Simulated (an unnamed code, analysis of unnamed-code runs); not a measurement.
# K4ZnP2 (R-3m), nudged elastic band: V_K hop (3.9 Å) (q = 0)

Aim: the barrier of one jump in K4ZnP2 (R-3m) at charge 0: V_K hop (3.9 Å). The model is a cell of 28 host atoms with 1 K taken out; K is the atom that moves.

Calculated with the unnamed code; plane-wave PAW DFT, PBEsol; nudged elastic band between two relaxed defect structures.

## Step 1: Set-up

The cell holds 27 atoms: 15 K, 4 Zn and 8 P. Cell: a = 11.153 Å, b = 11.153 Å, c = 9.218 Å, α = 72.4°, β = 72.4°, γ = 60.0°. It derives from K4ZnP2 (space group R-3m). Nearest the centre at fractional (0.500, 0.500, 0.500): K1 at 1.94 Å, P6 at 2.66 Å, P27 at 2.67 Å, K17 at 4.08 Å, K10 at 4.08 Å, K18 at 4.08 Å, K11 at 4.08 Å, K16 at 4.39 Å.

The cell's shortest repeat is 9.2 Å.

## Step 2: Relaxation of the start point, charge 0

The ends come first: from an unrelaxed start the top is counted from too high an energy, and the barrier comes out too low. Small random displacements break the symmetry of the ideal sites, so that the defect can distort if it gains by it. The cell holds an odd number of electrons, so the run is spin-polarised with the moment held at 1 μB.

Input file q0_M1.start/input.yaml:

```yaml
crystal:
  lattice:
    - [-5.5764425, 9.65868174, -2.0e-08]
    - [-11.152885, 0.0, 0.0]
    - [-2.78822125, 1.60978031, 8.63752999]
  atoms:
    - { symbol: K, position: [0.39577201, 0.39577201, 0.62536792] }
    - { symbol: K, position: [0.10422799, 0.10422799, 0.37463208] }
    - { symbol: K, position: [0.30739046, 0.30739046, 0.15565723] }
    - { symbol: K, position: [0.19260954, 0.19260954, 0.84434277] }
    - { symbol: Zn, position: [0.0, 0.0, 0.0] }
    - { symbol: P, position: [0.45763345, 0.45763345, 0.25419927] }
    - { symbol: P, position: [0.04236655, 0.04236655, 0.74580073] }
    - { symbol: K, position: [0.39577201, 0.89577201, 0.62536792] }
    - { symbol: K, position: [0.10422799, 0.60422799, 0.37463208] }
    - { symbol: K, position: [0.30739046, 0.80739046, 0.15565723] }
    - { symbol: K, position: [0.19260954, 0.69260954, 0.84434277] }
    - { symbol: Zn, position: [0.0, 0.5, 0.0] }
    - { symbol: P, position: [0.45763345, 0.95763345, 0.25419927] }
    - { symbol: P, position: [0.04236655, 0.54236655, 0.74580073] }
    - { symbol: K, position: [0.89577201, 0.39577201, 0.62536792] }
    - { symbol: K, position: [0.60422799, 0.10422799, 0.37463208] }
    - { symbol: K, position: [0.80739046, 0.30739046, 0.15565723] }
    - { symbol: K, position: [0.69260954, 0.19260954, 0.84434277] }
    - { symbol: Zn, position: [0.5, 0.0, 0.0] }
    - { symbol: P, position: [0.95763345, 0.45763345, 0.25419927] }
    - { symbol: P, position: [0.54236655, 0.04236655, 0.74580073] }
    - { symbol: K, position: [0.89577201, 0.89577201, 0.62536792] }
    - { symbol: K, position: [0.80739046, 0.80739046, 0.15565723] }
    - { symbol: K, position: [0.69260954, 0.69260954, 0.84434277] }
    - { symbol: Zn, position: [0.5, 0.5, 0.0] }
    - { symbol: P, position: [0.95763345, 0.95763345, 0.25419927] }
    - { symbol: P, position: [0.54236655, 0.54236655, 0.74580073] }
basis:
  ecutwfc: 420
  xc_grid: 2
hamiltonian:
  xc: pbesol
kpoints:
  mp_grid: { grid: [1, 1, 1], shift: [0.25, 0.25, 0.25] }
magnetization:
  spin_polarized: true
  initial_magnetization: 1
  spin_locking: { lock_magnetization: hard }
scf:
  occupations: { method: fixed }
  max_iter: 100
output:
  forces: true
relax:
  f_tol: 0.02
  max_steps: 70
  random_displacement: { amplitude: 0.03, seed: 7393 }
```

Launch:

```
$ dft run input.yaml --threads 4 --pin off --max-ram 7536MiB --backend cpu --events-out ev --progress --plain --runs-dir out
```

Numbers of over 12 decimals in the logs are rounded to 6 here.

The program printed:

```text
[... repeated set-up lines and file paths are left out, and long positions are rounded to six places ...]
The last accepted step is kept in <dir> (removed where the run ends without a failure and the disk answers)
Engine: dft, aarch64-unknown-linux-gnu
Pseudopotentials: kind: paw
Pseudopotential: K, paw, valence charge 9, recommended cutoff 420 eV (normal), K.paw
Pseudopotential: Zn, paw, valence charge 12, recommended cutoff 420 eV (normal), Zn.paw
Pseudopotential: P, paw, valence charge 5, recommended cutoff 420 eV (normal), P.paw
Functional definition: PBEsol
  exchange = pbesol_x
  correlation = pbesol_c
Crystal: 27 atoms, lattice volume = 930.453 Å³
Basis set: ecut = 420 eV, 18241 PW (Γ), exchange–correlation on 150×150×128 points (8 copies of the dense FFT grid, shifted against one another)
Bands: 139, of which v1, the nominal top of the filled ones, is band 112 counted from 1 (111 counted from 0)
Symmetry: 1 space group operations
k-points: 1
Non-local potential: K, projectors of the file, l = 0: 3, l = 1: 2, l = 2: 2
Non-local potential: Zn, projectors of the file, l = 0: 2, l = 1: 2, l = 2: 3, l = 3: 1
Non-local potential: P, projectors of the file, l = 0: 2, l = 1: 2, l = 2: 2
PAW form: soft (Blöchl's): semilocal exchange-correlation on the pseudo side does not see the compensation charge
PAW frozen core: K, regenerated for the run's functional, and the local potential with it (the file was generated under x = pbe(κ = 0.804, μ = 0.219515), c = pbe(β = 0.066725))
PAW frozen core: Zn, regenerated for the run's functional, and the local potential with it (the file was generated under x = pbe(κ = 0.804, μ = 0.219515), c = pbe(β = 0.066725))
PAW frozen core: P, regenerated for the run's functional, and the local potential with it (the file was generated under x = pbe(κ = 0.804, μ = 0.219515), c = pbe(β = 0.066725))
PAW one-centre angular grid: K, 110 points (default); XC on 64 Gauss nodes
PAW one-centre angular grid: Zn, 590 points (default); XC on 64 Gauss nodes
PAW one-centre angular grid: P, 110 points (default); XC on 64 Gauss nodes
Initial density: superposition of atomic densities (chi_scale 0.1, normalization cell, long waves kept (reshape's long-wave potential 0.06 eV rms))
Starting moments: Σ|m| = 1 μB on 27 of 27 sites
Initial wavefunctions: pseudopotential atomic-orbital guess
Functional: x = pbesol(κ = 0.804, μ = 0.123457), c = pbesol(β = 0.046)
SCF iter   1: F=—  HF=-41796.390405 eV  |F-HF|=—  |Δ(HF+E_count)|=         —  Δρ=1.74e-2 (↑1.74e-2 ↓1.70e-2)  dr2=1.60e1  dr2_m=4.77e-2  M=1.000 μB ∫|m|=1.032 μB  β_m=0.30  ethr=3.10e-3  ⟨swp⟩=5.0  Hψ=990  notcnv=0  defer=46
preconditioner: auto → Resta (q_TF=auto, 2.150 Å⁻¹)  ε∞=3.0  [insulator: Δε(μ)=0.030 eV  Ē_g=11.982 eV  n_scr=154 (ndim 8)  ℏωp=16.9 eV  f_vac=0.013  ε∞_Penn≈3.0]
spin=Collinear: Resta preconditioning applied to the charge; magnetization (m = ρ↑ − ρ↓) channel mixes plain (no charge-response kernel on spin).
SCF iter   2: F=—  HF=-41793.463496 eV  |F-HF|=—  |Δ(HF+E_count)|=    2.93e0  Δρ=7.81e-3 (↑6.54e-3 ↓7.81e-3)  dr2=4.10e0  dr2_m=4.86e-2  M=1.000 μB ∫|m|=1.060 μB  β_m=0.35  ethr=3.10e-3  ⟨swp⟩=2.0  Hψ=409  notcnv=0  defer=51
SCF iter   3: F=—  HF=-41792.966377 eV  |F-HF|=—  |Δ(HF+E_count)|=   4.97e-1  Δρ=6.55e-3 (↑4.69e-3 ↓6.55e-3)  dr2=2.50e0  dr2_m=4.52e-2  M=1.000 μB ∫|m|=1.090 μB  β_m=0.42  ethr=1.84e-3  ⟨swp⟩=2.5  Hψ=307  notcnv=0  defer=50
SCF iter   4: F=—  HF=-41792.737772 eV  |F-HF|=—  |Δ(HF+E_count)|=   2.29e-1  Δρ=5.07e-3 (↑3.00e-3 ↓5.07e-3)  dr2=1.46e0  dr2_m=3.24e-2  M=1.000 μB ∫|m|=1.130 μB  β_m=0.39  ethr=1.12e-3  ⟨swp⟩=3.0  Hψ=279  notcnv=0  defer=51
SCF iter   5: F=—  HF=-41792.657405 eV  |F-HF|=—  |Δ(HF+E_count)|=   8.04e-2  Δρ=3.31e-3 (↑1.41e-3 ↓3.31e-3)  dr2=5.83e-1  dr2_m=1.75e-2  M=1.000 μB ∫|m|=1.148 μB  β_m=0.39  ethr=6.55e-4  ⟨swp⟩=2.5  Hψ=314  notcnv=0  defer=51
SCF iter   6: F=—  HF=-41792.647925 eV  |F-HF|=—  |Δ(HF+E_count)|=   9.48e-3  Δρ=3.04e-3 (↑9.49e-4 ↓3.04e-3)  dr2=4.45e-1  dr2_m=1.68e-2  M=1.000 μB ∫|m|=1.158 μB  β_m=0.42  ethr=2.62e-4  ⟨swp⟩=3.0  Hψ=277  notcnv=0  defer=51
SCF iter   7: F=—  HF=-41792.663635 eV  |F-HF|=—  |Δ(HF+E_count)|=   1.57e-2  Δρ=2.86e-3 (↑6.16e-4 ↓2.86e-3)  dr2=3.83e-1  dr2_m=1.71e-2  M=1.000 μB ∫|m|=1.173 μB  β_m=0.44  ethr=1.99e-4  ⟨swp⟩=1.5  Hψ=254  notcnv=0  defer=50
SCF iter   8: F=—  HF=-41792.667020 eV  |F-HF|=—  |Δ(HF+E_count)|=   3.39e-3  Δρ=1.96e-3 (↑3.67e-4 ↓1.96e-3)  dr2=1.76e-1  dr2_m=7.65e-3  M=1.000 μB ∫|m|=1.171 μB  β_m=0.39  ethr=1.72e-4  ⟨swp⟩=2.0  Hψ=235  notcnv=0  defer=50
SCF iter   9: F=—  HF=-41792.669751 eV  |F-HF|=—  |Δ(HF+E_count)|=   2.73e-3  Δρ=1.44e-3 (↑1.87e-4 ↓1.44e-3)  dr2=9.32e-2  dr2_m=4.30e-3  M=1.000 μB ∫|m|=1.171 μB  β_m=0.32  ethr=7.89e-5  ⟨swp⟩=2.5  Hψ=351  notcnv=0  defer=51
SCF iter  10: F=—  HF=-41792.671039 eV  |F-HF|=—  |Δ(HF+E_count)|=   1.29e-3  Δρ=2.14e-3 (↑1.08e-4 ↓2.14e-3)  dr2=2.08e-1  dr2_m=9.73e-3  M=1.000 μB ∫|m|=1.172 μB  β_m=0.40  ethr=4.18e-5  ⟨swp⟩=1.0  Hψ=232  notcnv=0  defer=51
SCF iter  11: F=—  HF=-41792.672311 eV  |F-HF|=—  |Δ(HF+E_count)|=   1.27e-3  Δρ=2.28e-3 (↑6.60e-5 ↓2.28e-3)  dr2=2.40e-1  dr2_m=1.10e-2  M=1.000 μB ∫|m|=1.181 μB  β_m=0.33  ethr=4.18e-5  ⟨swp⟩=2.0  Hψ=237  notcnv=0  defer=48
SCF iter  12: F=—  HF=-41792.671814 eV  |F-HF|=—  |Δ(HF+E_count)|=   4.97e-4  Δρ=1.93e-3 (↑4.76e-5 ↓1.93e-3)  dr2=1.71e-1  dr2_m=7.96e-3  M=1.000 μB ∫|m|=1.178 μB  β_m=0.67  ethr=4.18e-5  ⟨swp⟩=1.0  Hψ=232  notcnv=0  defer=50
SCF iter  13: F=—  HF=-41792.671596 eV  |F-HF|=—  |Δ(HF+E_count)|=   2.18e-4  Δρ=5.24e-4 (↑5.71e-5 ↓5.24e-4)  dr2=1.12e-2  dr2_m=6.10e-4  M=1.000 μB ∫|m|=1.171 μB  β_m=0.83  ethr=4.18e-5  ⟨swp⟩=2.0  Hψ=234  notcnv=0  defer=51
SCF iter  14: F=—  HF=-41792.671895 eV  |F-HF|=—  |Δ(HF+E_count)|=   2.99e-4  Δρ=9.96e-4 (↑8.81e-5 ↓9.96e-4)  dr2=4.52e-2  dr2_m=2.05e-3  M=1.000 μB ∫|m|=1.174 μB  β_m=0.57  ethr=5.02e-6  ⟨swp⟩=2.5  Hψ=317  notcnv=0  defer=50  recentre
SCF iter  15: F=—  HF=-41792.671603 eV  |F-HF|=—  |Δ(HF+E_count)|=   2.92e-4  Δρ=4.77e-4 (↑2.89e-5 ↓4.77e-4)  dr2=1.01e-2  dr2_m=4.76e-4  M=1.000 μB ∫|m|=1.171 μB  β_m=0.43  ethr=5.02e-6  ⟨swp⟩=2.0  Hψ=301  notcnv=0  defer=50
SCF iter  16: F=—  HF=-41792.671536 eV  |F-HF|=—  |Δ(HF+E_count)|=   6.64e-5  Δρ=2.63e-4 (↑1.33e-5 ↓2.63e-4)  dr2=3.13e-3  dr2_m=1.45e-4  M=1.000 μB ∫|m|=1.171 μB  β_m=0.40  ethr=4.55e-6  ⟨swp⟩=1.0  Hψ=232  notcnv=0  defer=50
SCF iter  17: F=—  HF=-41792.671904 eV  |F-HF|=—  |Δ(HF+E_count)|=   3.68e-4  Δρ=8.92e-5 (↑9.91e-6 ↓8.92e-5)  dr2=3.68e-4  dr2_m=1.67e-5  M=1.000 μB ∫|m|=1.171 μB  β_m=0.39  ethr=1.41e-6  ⟨swp⟩=1.0  Hψ=278  notcnv=0  defer=50
[...]
SCF iter  10: F=—  HF=-41793.056706 eV  |F-HF|=—  |Δ(HF+E_count)|=   3.93e-7  Δρ=1.98e-6 (↑1.14e-6 ↓1.98e-6)  dr2=1.35e-7  dr2_m=7.29e-9  M=1.000 μB ∫|m|=1.185 μB  β_m=0.60  ethr=2.09e-10  ⟨swp⟩=2.0  Hψ=335  notcnv=0  defer=51
iter 11 did not close the SCF: its close was put off for a magnetic moment that had not settled (scf_convergence_deferred on its scf_iter line)
SCF iter  11: F=-41793.056707 eV  HF=-41793.056707 eV  |F-HF|=6.10e-9  |Δ(HF+E_count)|=   8.66e-8  Δρ=1.13e-6 (↑5.38e-7 ↓1.13e-6)  dr2=4.77e-8  dr2_m=2.45e-9  M=1.000 μB ∫|m|=1.185 μB  β_m=0.62  ethr=4.48e-11  ⟨swp⟩=4.0  Hψ=749  notcnv=0
iter 12 did not close the SCF: its close was put off for a magnetic moment that had not settled (scf_convergence_deferred on its scf_iter line)
SCF iter  12: F=-41793.056707 eV  HF=-41793.056707 eV  |F-HF|=3.53e-8  |Δ(HF+E_count)|=   1.82e-8  Δρ=1.03e-6 (↑3.02e-7 ↓1.03e-6)  dr2=5.20e-8  dr2_m=2.16e-9  M=1.000 μB ∫|m|=1.185 μB  β_m=0.54  ethr=2.14e-11  ⟨swp⟩=2.0  Hψ=681  notcnv=0
iter 13 did not close the SCF: its close was put off for a magnetic moment that had not settled (scf_convergence_deferred on its scf_iter line)
SCF iter  13: F=-41793.056707 eV  HF=-41793.056707 eV  |F-HF|=4.79e-8  |Δ(HF+E_count)|=   3.00e-9  Δρ=1.09e-6 (↑2.25e-7 ↓1.09e-6)  dr2=6.17e-8  dr2_m=2.24e-9  M=1.000 μB ∫|m|=1.185 μB  β_m=0.42  ethr=2.14e-11  ⟨swp⟩=2.0  Hψ=621  notcnv=0
iter 14 did not close the SCF: its close was put off for a magnetic moment that had not settled (scf_convergence_deferred on its scf_iter line)
SCF iter  14: F=-41793.056707 eV  HF=-41793.056707 eV  |F-HF|=3.74e-9  |Δ(HF+E_count)|=  7.57e-10  Δρ=3.71e-7 (↑1.34e-7 ↓3.71e-7)  dr2=7.06e-9  dr2_m=2.50e-10  M=1.000 μB ∫|m|=1.185 μB  β_m=0.59  ethr=2.14e-11  ⟨swp⟩=2.0  Hψ=550  notcnv=0
SCF iter  15: F=-41793.056707 eV  HF=-41793.056707 eV  |F-HF|=2.04e-10  |Δ(HF+E_count)|=   1.16e-9  Δρ=1.07e-7 (↑9.49e-8 ↓1.07e-7)  dr2=6.09e-10  dr2_m=3.27e-12  M=1.000 μB ∫|m|=1.185 μB  ethr=3.17e-12  ⟨swp⟩=2.0  Hψ=589  notcnv=0
SCF 5 converged in 15 iterations: F = -41793.056707 eV  dr2 = 6.09e-10
relax step   5: F+E_penalty+E_count = -41793.05670659 eV  Δ(F+E_penalty+E_count) = -4.290e-3 eV  max|allowed force component| = 1.526e-2 eV/Å  Δτ_max = 0.0422 Å  (15 SCF iters, accepted)
NSCF: frozen V_eff on 1 k-points
the band table was solved once a step of the walk had ended and its energy, with any forces and stress, was formed, with the checks that follow a solve (1488 applications of the Hamiltonian). They found nothing against the state; [...]
SCF converged after 15 iterations
Stability checked in part: among states of this total moment the steps that led to this state did not find it unstable. No probe was made; neither looks for a lower state of another moment (fixed_total_moment; see scf.lower_state_search)
Magnetization: 1.0000 μB (112.0000 up, 111.0000 down)
Absolute magnetization: 1.1873 μB (∫|ρ↑−ρ↓|, with the PAW one-centre terms)
Spin contamination: 0.0028 ħ² per cell (⟨S²⟩ above its minimum at these occupations)
Per-site moments (μB) at R_I (Å): [(0.00124737, 1.290911), (0.00423684, 1.339979), (0.00309902, 1.320812), [... 24 left out ...]
Free energy (F): -41793.056707 eV
Harris-Foulkes:  -41793.056707 eV  (|F-HF|=2.04e-10)
Internal energy: -41793.056707 eV  (E = F + TS)
E sigma→0 (E₀):  -41793.056707 eV
Fermi energy:    3.295961 (↑ 3.246050, ↓ 3.295961) eV
--- Per-component energies (eV) ---
  E_band       = -1854.530911
  E_kinetic    = 4883.413603
  E_local      = -19998.456376  (includes V_loc(G=0)·N_el)
  E_nonlocal   = 2916.734834
  E_hartree    = 7770.089971
  E_xc         = -3030.442464
  E_vxc        = -3146.699053  (∫ρ·V_xc dr)
  E_paw        = -23001.681616  (= ΣΔE_a)
  E_vpaw       = -2049.702330  (= ΣTr[D̂ρ^β])
  E_aug_tail   = -0.001465  (compensation charges beyond the density's cutoff)
  E_ewald      = -11337.889659
  E_core_change = 5.176466  (= ΣΔE_core)
  E_smearing   = -0.000000  (= −TS)
  E_closure    = 0.000000  (closes the sum)
  Σ components = -41793.056707   (vs F -41793.056707, Δ=0.00e0)
--- Forces (eV/Å), atoms counted from 1 ---
  atom   1  K     -0.00946096     0.00778052     0.00346655
  atom   2  K      0.00174366     0.00284398    -0.00014053
  atom   3  K     -0.00081697     0.00680205    -0.00165533
  atom   4  K     -0.00590810    -0.00150254    -0.00027165
  atom   5  Zn    -0.00095847     0.00561835     0.00070234
  atom   6  P      0.00085940     0.00098310    -0.01525908
  atom   7  P      0.00066997    -0.00053785    -0.00327633
  atom   8  K      0.00504869     0.00398598    -0.00053959
  atom   9  K     -0.00231899     0.00438961     0.00029342
  atom  10  K      0.00258593     0.00748530     0.00397629
  atom  11  K      0.00430212     0.00475331    -0.00094121
  atom  12  Zn     0.00024933    -0.00535822     0.00002118
  atom  13  P     -0.00439234    -0.00664054     0.00008183
  atom  14  P      0.00185451    -0.00542319    -0.00411241
  atom  15  K     -0.00307034    -0.00481703     0.00292144
  atom  16  K     -0.00346756    -0.00721326    -0.00159250
  atom  17  K     -0.00253858    -0.00324651     0.00291326
  atom  18  K      0.00095592    -0.00741931    -0.00196674
  atom  19  Zn     0.00532909    -0.00159314    -0.00045074
  atom  20  P      0.00826661     0.00276936    -0.00163275
  atom  21  P      0.00258411     0.00480385    -0.00251873
  atom  22  K      0.00173673    -0.00086505    -0.00487341
  atom  23  K      0.00213845    -0.00560727     0.00182245
  atom  24  K      0.00727006    -0.00641749    -0.00079952
  atom  25  Zn    -0.00600942     0.00155016     0.00729225
  atom  26  P     -0.00179779     0.00197026     0.00823305
  atom  27  P     -0.00485590     0.00090348     0.00831501
  max |Σ_I F_I| component: 8.57e-6 eV/Å
--- Band table (eV) ---
  k-point 0 ↑: bands = ["-26.9820", "-26.9777", "-26.9755", "-26.9498", [... 131 left out ...] "7.7875", "7.8017", "7.9210", "8.0273"]
  k-point 0 ↓: bands = ["-26.9814", "-26.9765", "-26.9743", "-26.9456", [... 131 left out ...] "7.8050", "7.8219", "7.9439", "8.0464"]
--- Relaxed structure (5 steps of the walk, 5 accepted, 0 SCFs on fresh bases) ---
  F+E_penalty+E_count = -41793.05670659 eV   max|allowed force component| = 1.526e-2 eV/Å
  atoms:
    - { symbol: K, position: [0.407796, 0.408511, 0.616845] }
    - { symbol: K, position: [0.104877, 0.105656, 0.366558] }
    - { symbol: K, position: [0.309750, 0.310331, 0.135532] }
    - { symbol: K, position: [0.194628, 0.194398, 0.824440] }
    - { symbol: Zn, position: [0.000668, 0.001694, -0.001720] }
    - { symbol: P, position: [0.447033, 0.447877, 0.257472] }
    - { symbol: P, position: [0.043017, 0.043407, 0.742639] }
    - { symbol: K, position: [0.406031, 0.881214, 0.612863] }
    - { symbol: K, position: [0.106048, 0.599245, 0.368319] }
    - { symbol: K, position: [0.326362, 0.787079, 0.192456] }
    - { symbol: K, position: [0.186794, 0.695421, 0.859292] }
    - { symbol: Zn, position: [0.005097, 0.498115, -0.010039] }
    - { symbol: P, position: [0.449703, 0.974723, 0.242352] }
    - { symbol: P, position: [0.043396, 0.546431, 0.736825] }
    - { symbol: K, position: [0.881031, 0.406124, 0.612922] }
    - { symbol: K, position: [0.599173, 0.106405, 0.368108] }
    - { symbol: K, position: [0.785918, 0.327661, 0.193386] }
    - { symbol: K, position: [0.694966, 0.187291, 0.859244] }
    - { symbol: Zn, position: [0.498116, 0.005219, -0.010249] }
    - { symbol: P, position: [0.974523, 0.450164, 0.242592] }
    - { symbol: P, position: [0.546192, 0.043462, 0.736595] }
    - { symbol: K, position: [0.897408, 0.897751, 0.624540] }
    - { symbol: K, position: [0.785871, 0.785989, 0.196036] }
    - { symbol: K, position: [0.692318, 0.692258, 0.850461] }
    - { symbol: Zn, position: [0.497148, 0.497426, 0.005882] }
    - { symbol: P, position: [0.955293, 0.956131, 0.252104] }
    - { symbol: P, position: [0.542678, 0.542755, 0.753921] }
```

Run time: 82 s. Hardware: 4 threads of Arm Neoverse V2, shared host; peak memory 1.6 GiB; 5.3 min of CPU time.

Step by step:

```csv
step,energy less that of the first step (eV),largest force component (eV/Å)
1,0.0000,0.6870
2,-0.2596,0.2735
3,-0.3622,0.0874
4,-0.3805,0.0409
5,-0.3848,0.0153
```

The atoms that moved most (Å, from the sites as typed, ahead of the random displacement, the mean shift of all atoms taken out):

```csv
atom,dx,dy,dz,length
K23,0.242,-0.138,0.347,0.446
K17,-0.215,-0.142,0.325,0.415
K10,0.014,0.247,0.317,0.402
K1,-0.189,0.107,-0.075,0.230
K8,0.136,0.084,-0.109,0.194
K15,-0.002,-0.158,-0.109,0.192
P6,0.155,-0.092,0.027,0.183
P20,0.018,0.149,-0.102,0.181
```

The relaxed structure:

```xyz
27
Lattice="-5.5764 9.6587 0.0000 -11.1529 0.0000 0.0000 -2.7882 1.6098 8.6375" Properties=species:S:1:pos:R:3 pbc="T T T"
K    -8.5500    4.9318    5.3280
K    -2.7853    1.6031    3.1662
K    -5.5663    3.2100    1.1707
K    -5.5522    3.2070    7.1211
Zn   -0.0178    0.0037   -0.0149
P    -8.2059    4.7322    2.2239
P    -2.7946    1.6110    6.4146
K   -13.8011    4.9083    5.2936
K    -8.3016    1.6172    3.1814
K   -11.1348    3.4620    1.6623
K   -11.1935    3.1875    7.4222
Zn   -5.5559    0.0331   -0.0867
P   -14.0545    4.7337    2.0933
P    -8.3907    1.6053    6.3643
K   -11.1514    9.4963    5.2941
K    -5.5543    6.3798    3.1795
K    -8.5762    7.9022    1.6704
K    -8.3600    8.0956    7.4217
Zn   -2.8073    4.7946   -0.0885
P   -11.1314    9.8031    2.0954
P    -5.5843    6.4612    6.3624
K   -16.7582    9.6732    5.3945
K   -13.6950    7.9060    1.6933
K   -13.9526    8.0559    7.3459
Zn   -8.3365    4.8113    0.0508
P   -16.6937    9.6327    2.1776
P   -11.1816    6.4552    6.5120
```

Neighbours of K1 at the end:

```csv
atom,distance (Å)
P6,3.129
P27,3.263
P14,3.488
P21,3.494
K11,3.797
K18,3.799
K4,3.896
K9,3.957
K16,3.961
```

This step gave:

* free energy: -41793.0567 eV
* total moment: 1 μB
* integral of the absolute spin density: 1.187 μB
* spin contamination: 0.002768
* largest move from the ideal geometry of this structure, a common shift of the far atoms taken out: 0.4159 Å

The relaxation gained 0.385 eV and ended with a largest force component of 0.015 eV/Å.

(Continued in part 2 of 4.)

[Logs are printed without paths, hosts, clocks, repeated set-up lines and the standing remarks that a program may print on its own settings, such as how far it seeks lower states.]

[Hosts, paths, dates, database ids (printed as entryN), source tags and the programs' standing remarks are cut or masked in the printed files.]
